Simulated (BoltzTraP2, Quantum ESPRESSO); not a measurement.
# C (Diamond): band edges, effective masses and transport

How do electrons and holes move in C (Diamond)? Find the band edges, their curvature and the transport coefficients against doping.

Program: Quantum ESPRESSO 7.5. Level of theory: DFT PBE, scalar-relativistic, plane waves, PseudoDojo norm-conserving pseudopotentials. Results are calculated unless marked as measured.

## 1. Starting point

Symmetry: Fd-3m, No. 227, cubic system. The conventional cell has a = 3.567 Å, b = 3.567 Å, c = 3.567 Å, α = 90.00°, β = 90.00°, γ = 90.00°. C has 4 C at 1.54 Å nearest.

Structure file:

```cif
data_structure
_symmetry_space_group_name_H-M 'P 1'
_symmetry_Int_Tables_number 1
_cell_length_a 2.5221
_cell_length_b 2.5221
_cell_length_c 2.5221
_cell_angle_alpha 60.000
_cell_angle_beta 60.000
_cell_angle_gamma 60.000
_cell_volume 11.34
loop_
_atom_site_label
_atom_site_type_symbol
_atom_site_fract_x
_atom_site_fract_y
_atom_site_fract_z
_atom_site_occupancy
C1 C 0.50000 0.50000 0.50000 1
C2 C 0.75000 0.75000 0.75000 1
```

## 2. A first look on a coarse mesh

A coarse mesh with broad smearing shows cheaply whether there is a gap and how far the cell is from rest. The later settings follow from it.

probe.in

```
 &control
    calculation='scf',
    prefix='x',
    outdir='./tmp',
    pseudo_dir='./pseudo',
    tprnfor=.true.,
    tstress=.true.,
    verbosity='high',
 /
 &system
    ibrav=0,
    nat=2,
    ntyp=1,
    ecutwfc=82.0,
    occupations='smearing',
    smearing='gaussian',
    degauss=0.01,
 /
 &electrons
    conv_thr=1.0d-07,
    mixing_beta=0.7,
    electron_maxstep=100,
 /
ATOMIC_SPECIES
 C      12.0110  C.upf
CELL_PARAMETERS angstrom
     0.000000000    1.783370000    1.783370000
     1.783370000    0.000000000    1.783370000
     1.783370000    1.783370000    0.000000000
ATOMIC_POSITIONS crystal
 C      0.500000000   0.500000000   0.500000000
 C      0.750000000   0.750000000   0.750000000
K_POINTS automatic
 8 8 8 0 0 0
```

Run with:

```console
OMP_NUM_THREADS=1 mpirun -n 8 pw.x -nk 8 -in probe.in > probe.out
```

Log:

```text
Program PWSCF v.7.5

     This program is part of the open-source Quantum ESPRESSO suite
     for quantum simulation of materials; please cite
         "P. Giannozzi et al., J. Phys.:Condens. Matter 21 395502 (2009);
         "P. Giannozzi et al., J. Phys.:Condens. Matter 29 465901 (2017);
         "P. Giannozzi et al., J. Chem. Phys. 152 154105 (2020);
     in publications or presentations arising from this work. More details at

     Message from routine setup:
     using ibrav=0 with symmetry is DISCOURAGED, use correct ibrav instead

     G-vector sticks info
     --------------------
     sticks:   dense  smooth     PW     G-vecs:    dense   smooth      PW
     Sum         511     511    163                 7727     7727    1411

     Using Slab Decomposition

     bravais-lattice index     =            0
     lattice parameter (alat)  =       4.7660  a.u.
     unit-cell volume          =      76.5510 (a.u.)^3
     number of atoms/cell      =            2
     number of atomic types    =            1
     number of electrons       =         8.00
     number of Kohn-Sham states=            8
     kinetic-energy cutoff     =      82.0000  Ry
     charge density cutoff     =     328.0000  Ry
     scf convergence threshold =      1.0E-07
     mixing beta               =       0.7000
     number of iterations used =            8  plain     mixing
     Exchange-correlation= PBE
                           (   1   4   3   4   0   0   0)

     celldm(1)=   4.766014  celldm(2)=   0.000000  celldm(3)=   0.000000
     celldm(4)=   0.000000  celldm(5)=   0.000000  celldm(6)=   0.000000

     crystal axes: (cart. coord. in units of alat)
               a(1) = (   0.000000   0.707107   0.707107 )
               a(2) = (   0.707107   0.000000   0.707107 )
               a(3) = (   0.707107   0.707107   0.000000 )

     reciprocal axes: (cart. coord. in units 2 pi/alat)
               b(1) = ( -0.707107  0.707107  0.707107 )
               b(2) = (  0.707107 -0.707107  0.707107 )
               b(3) = (  0.707107  0.707107 -0.707107 )

     PseudoPot. # 1 for C  read from file:
     ./pseudo/C.upf
     Pseudo is Norm-conserving + core correction, Zval =  4.0
     Using radial grid of 1248 points,  4 beta functions with:
                l(1) =   0
                l(2) =   0
                l(3) =   1
                l(4) =   1

     atomic species   valence    mass     pseudopotential
     C                 4.00    12.01100     C ( 1.00)

     48 Sym. Ops., with inversion, found (24 have fractional translation)

                                    s                        frac. trans.

      isym =  1     identity

 cryst.   s( 1) = (     1          0          0      )
                  (     0          1          0      )
                  (     0          0          1      )

 cart.    s( 1) = (  1.0000000 -0.0000000  0.0000000 )
                  ( -0.0000000  1.0000000  0.0000000 )
                  ( -0.0000000  0.0000000  1.0000000 )

      isym =  2     180 deg rotation - cart. axis [0,0,1]

 cryst.   s( 2) = (     0          1         -1      )
                  (     1          0         -1      )
                  (     0          0         -1      )

 cart.    s( 2) = ( -1.0000000  0.0000000  0.0000000 )
                  (  0.0000000 -1.0000000  0.0000000 )
                  (  0.0000000 -0.0000000  1.0000000 )

      isym =  3     180 deg rotation - cart. axis [0,1,0]

 cryst.   s( 3) = (     0         -1          1      )
                  (     0         -1          0      )
                  (     1         -1          0      )

 cart.    s( 3) = ( -1.0000000 -0.0000000 -0.0000000 )
                  (  0.0000000  1.0000000 -0.0000000 )
                  (  0.0000000  0.0000000 -1.0000000 )

      isym =  4     180 deg rotation - cart. axis [1,0,0]

 cryst.   s( 4) = (    -1          0          0      )
                  (    -1          0          1      )
                  (    -1          1          0      )

 cart.    s( 4) = (  1.0000000  0.0000000 -0.0000000 )
                  ( -0.0000000 -1.0000000 -0.0000000 )
                  ( -0.0000000 -0.0000000 -1.0000000 )

      isym =  5     180 deg rotation - cart. axis [1,1,0]

 cryst.   s( 5) = (    -1          0          1      )    f =( -0.2500000 )
                  (     0         -1          1      )       ( -0.2500000 )
                  (     0          0          1      )       ( -0.2500000 )

 cart.    s( 5) = ( -0.0000000  1.0000000 -0.0000000 )    f =( -0.3535534 )
                  (  1.0000000 -0.0000000 -0.0000000 )       ( -0.3535534 )
                  (  0.0000000 -0.0000000 -1.0000000 )       ( -0.3535534 )

      isym =  6     180 deg rotation - cart. axis [1,-1,0]

 cryst.   s( 6) = (     0         -1          0      )    f =( -0.2500000 )
                  (    -1          0          0      )       ( -0.2500000 )
                  (     0          0         -1      )       ( -0.2500000 )

 cart.    s( 6) = (  0.0000000 -1.0000000 -0.0000000 )    f =( -0.3535534 )
                  ( -1.0000000  0.0000000 -0.0000000 )       ( -0.3535534 )
                  ( -0.0000000  0.0000000 -1.0000000 )       ( -0.3535534 )

      isym =  7      90 deg rotation - cart. axis [0,0,-1]

 cryst.   s( 7) = (     0          1          0      )    f =( -0.2500000 )
                  (     0          1         -1      )       ( -0.2500000 )
                  (    -1          1          0      )       ( -0.2500000 )

 cart.    s( 7) = (  0.0000000  1.0000000  0.0000000 )    f =( -0.3535534 )
                  ( -1.0000000 -0.0000000  0.0000000 )       ( -0.3535534 )
                  ( -0.0000000 -0.0000000  1.0000000 )       ( -0.3535534 )

      isym =  8      90 deg rotation - cart. axis [0,0,1]

 cryst.   s( 8) = (     1          0         -1      )    f =( -0.2500000 )
                  (     1          0          0      )       ( -0.2500000 )
                  (     1         -1          0      )       ( -0.2500000 )

 cart.    s( 8) = ( -0.0000000 -1.0000000  0.0000000 )    f =( -0.3535534 )
                  (  1.0000000  0.0000000  0.0000000 )       ( -0.3535534 )
                  (  0.0000000  0.0000000  1.0000000 )       ( -0.3535534 )

      isym =  9     180 deg rotation - cart. axis [1,0,1]

 cryst.   s( 9) = (    -1          1          0      )    f =( -0.2500000 )
[...]
cart.    s( 9) = (  0.0000000  0.0000000  1.0000000 )    f =( -0.3535534 )
[...]
isym = 10     180 deg rotation - cart. axis [-1,0,1]

 cryst.   s(10) = (     0          0         -1      )    f =( -0.2500000 )
[...]
k = 0.3536 0.1768-0.1768 (   956 PWs)   bands (ev):

    -4.7442   4.2351   9.8262  10.1545  20.4145  23.4731  23.4952  26.8788

     occupation numbers
     1.0000   1.0000   1.0000   1.0000   0.0000   0.0000   0.0000   0.0000

          k =-0.2652-0.4419 0.4419 (   960 PWs)   bands (ev):

[...]
occupation numbers
[...]
k =-0.1768-0.3536 0.3536 (   958 PWs)   bands (ev):

[...]
occupation numbers
[...]
k =-0.0884-0.2652 0.2652 (   960 PWs)   bands (ev):

[...]
occupation numbers
[...]
k = 0.0000-0.1768 0.1768 (   953 PWs)   bands (ev):

[...]
occupation numbers
[...]
k = 0.3536 0.0000 0.0000 (   982 PWs)   bands (ev):

[...]
occupation numbers
[...]
k = 0.4419 0.0884-0.0884 (   964 PWs)   bands (ev):

[...]
occupation numbers
[...]
k =-0.1768-0.5303 0.5303 (   963 PWs)   bands (ev):

[...]
occupation numbers
[...]
k =-0.0884-0.4419 0.4419 (   965 PWs)   bands (ev):

[...]
occupation numbers
[...]
k = 0.0000-0.3536 0.3536 (   959 PWs)   bands (ev):

[...]
k = 0.5303-0.0000 0.0000 (   970 PWs)   bands (ev):

[...]
k =-0.0884-0.6187 0.6187 (   967 PWs)   bands (ev):

[...]
k = 0.0000-0.5303 0.5303 (   967 PWs)   bands (ev):

[...]
k =-0.7071 0.0000 0.0000 (   982 PWs)   bands (ev):

[...]
k = 0.3536 0.1768 0.0000 (   961 PWs)   bands (ev):

[...]
occupation numbers
[...]
k =-0.2652-0.4419 0.6187 (   960 PWs)   bands (ev):

[...]
occupation numbers
[...]
k =-0.1768-0.3536 0.5303 (   960 PWs)   bands (ev):

[...]
occupation numbers
[...]
k =-0.1768-0.5303 0.7071 (   952 PWs)   bands (ev):

[...]
occupation numbers
[...]
k =-0.0884-0.4419 0.6187 (   961 PWs)   bands (ev):

    -0.3744   2.1790   4.9367   6.9991  20.9486  24.3159  25.9280  28.3063

     occupation numbers
     1.0000   1.0000   1.0000   1.0000   0.0000   0.0000   0.0000   0.0000

          k = 0.0000-0.3536 0.5303 (   962 PWs)   bands (ev):

    -1.1660   2.9413   4.4808   7.8747  21.7875  24.1738  26.4615  27.9116

     occupation numbers
     1.0000   1.0000   1.0000   1.0000   0.0000   0.0000   0.0000   0.0000

          k =-0.7071 0.1768-0.0000 (   968 PWs)   bands (ev):

     0.9204   0.9204   6.0317   6.0317  20.2929  20.2929  28.9390  28.9390

     occupation numbers
     1.0000   1.0000   1.0000   1.0000   0.0000   0.0000   0.0000   0.0000

          k =-0.7071 0.3536 0.0000 (   952 PWs)   bands (ev):

     1.3733   1.3733   5.0259   5.0259  24.0409  24.0409  25.7109  25.7109

     occupation numbers
     1.0000   1.0000   1.0000   1.0000   0.0000   0.0000   0.0000   0.0000

     the Fermi energy is    16.1486 ev

!    total energy              =     -24.07568955 Ry
     estimated scf accuracy    <       0.00000001 Ry
     smearing contrib. (-TS)   =      -0.00000000 Ry
     internal energy E=F+TS    =     -24.07568955 Ry

     The total energy is F=E-TS. E is the sum of the following terms:
     one-electron contribution =       8.24714149 Ry
     hartree contribution      =       1.93225568 Ry
     xc contribution           =      -8.68039823 Ry
     ewald contribution        =     -25.57468850 Ry

     convergence has been achieved in   5 iterations

     Forces acting on atoms (cartesian axes, Ry/au):

     atom    1 type  1   force =     0.00000000   -0.00000000    0.00000000
     atom    2 type  1   force =    -0.00000000    0.00000000   -0.00000000
     The non-local contrib.  to forces
     atom    1 type  1   force =     0.00000000    0.00000000   -0.00000000
     atom    2 type  1   force =    -0.00000000   -0.00000000    0.00000000
     The ionic contribution  to forces
     atom    1 type  1   force =     0.00000000    0.00000000    0.00000000
     atom    2 type  1   force =    -0.00000000    0.00000000    0.00000000
     The local contribution  to forces
     atom    1 type  1   force =     0.00000000   -0.00000000   -0.00000000
     atom    2 type  1   force =    -0.00000000   -0.00000000   -0.00000000
     The core correction contribution to forces
     atom    1 type  1   force =    -0.00000000   -0.00000000   -0.00000000
     atom    2 type  1   force =     0.00000000   -0.00000000    0.00000000
     The Hubbard contrib.    to forces
     atom    1 type  1   force =     0.00000000    0.00000000    0.00000000
     atom    2 type  1   force =     0.00000000    0.00000000    0.00000000
     The SCF correction term to forces
     atom    1 type  1   force =     0.00000000   -0.00000000    0.00000000
     atom    2 type  1   force =     0.00000000   -0.00000000    0.00000000

     Total force =     0.000000     Total SCF correction =     0.000000

     Computing stress (Cartesian axis) and pressure

          total   stress  (Ry/bohr**3)                   (kbar)     P=       18.68
   0.00012696   0.00000000   0.00000000           18.68        0.00        0.00
   0.00000000   0.00012696   0.00000000            0.00       18.68        0.00
   0.00000000  -0.00000000   0.00012696            0.00       -0.00       18.68

     kinetic stress (kbar)  21714.83     -0.00      0.00
                               -0.00  21714.83     -0.00
                                0.00     -0.00  21714.83

     local   stress (kbar)    321.55      0.00      0.00
                                0.00    321.55      0.00
                                0.00      0.00    321.55

     nonloc. stress (kbar)  -2014.79      0.00     -0.00
                                0.00  -2014.79      0.00
                               -0.00      0.00  -2014.79

     hartree stress (kbar)   1237.71     -0.00      0.00
                               -0.00   1237.71      0.00
                                0.00      0.00   1237.71

     exc-cor stress (kbar)  -1766.18     -0.00     -0.00
                               -0.00  -1766.18     -0.00
                               -0.00     -0.00  -1766.18

     corecor stress (kbar)  -3092.49      0.00      0.00
                                0.00  -3092.49      0.00
                                0.00      0.00  -3092.49

     ewald   stress (kbar) -16381.96     -0.00      0.00
                               -0.00 -16381.96     -0.00
                                0.00     -0.00 -16381.96

     hubbard stress (kbar)      0.00      0.00      0.00
                                0.00      0.00      0.00
                                0.00      0.00      0.00

     DFT-D   stress (kbar)      0.00      0.00      0.00
[...]
XDM     stress (kbar)      0.00      0.00      0.00
[...]
dft-nl  stress (kbar)      0.00      0.00      0.00
                                0.00      0.00      0.00
                                0.00      0.00      0.00

     TS-vdW  stress (kbar)      0.00      0.00      0.00
                                0.00      0.00      0.00
                                0.00      0.00      0.00

     MDB     stress (kbar)      0.00      0.00      0.00
                                0.00      0.00      0.00
                                0.00      0.00      0.00

     3D-RISM stress (kbar)      0.00      0.00      0.00
                                0.00      0.00      0.00
                                0.00      0.00      0.00

     Writing all to output data dir ./tmp/x.save/ :
     XML data file, charge density, pseudopotentials, collected wavefunctions

   JOB DONE.
```

Run time: 0.96 s. Hardware: 8 MPI ranks of Arm Neoverse V2, shared host; peak memory 0.08 GiB; 6.9 s of CPU time.

A gap read on the k-mesh alone can miss the band edges.

Numbers from this step:

```
free energy                  : -327.5664 eV
energy per atom              : -163.7832 eV
volume per atom              : 5.672 Å³
pressure                     : 1.868 GPa
gap on the ground-state mesh : 4.189 eV
```

The cell starts compressed (1.9 GPa), and the mesh shows a gap of 4.19 eV.

[end of part 1 of 4]

[Launcher and loader lines and one remark on files are left out of these logs.]

[Logs are printed without paths, hosts, clocks, repeated set-up lines and the standing remarks that a program may print on its own settings, such as how far it seeks lower states.]

[Hosts, paths, dates, database ids (printed as entryN), source tags and the programs' standing remarks are cut or masked in the printed files.]
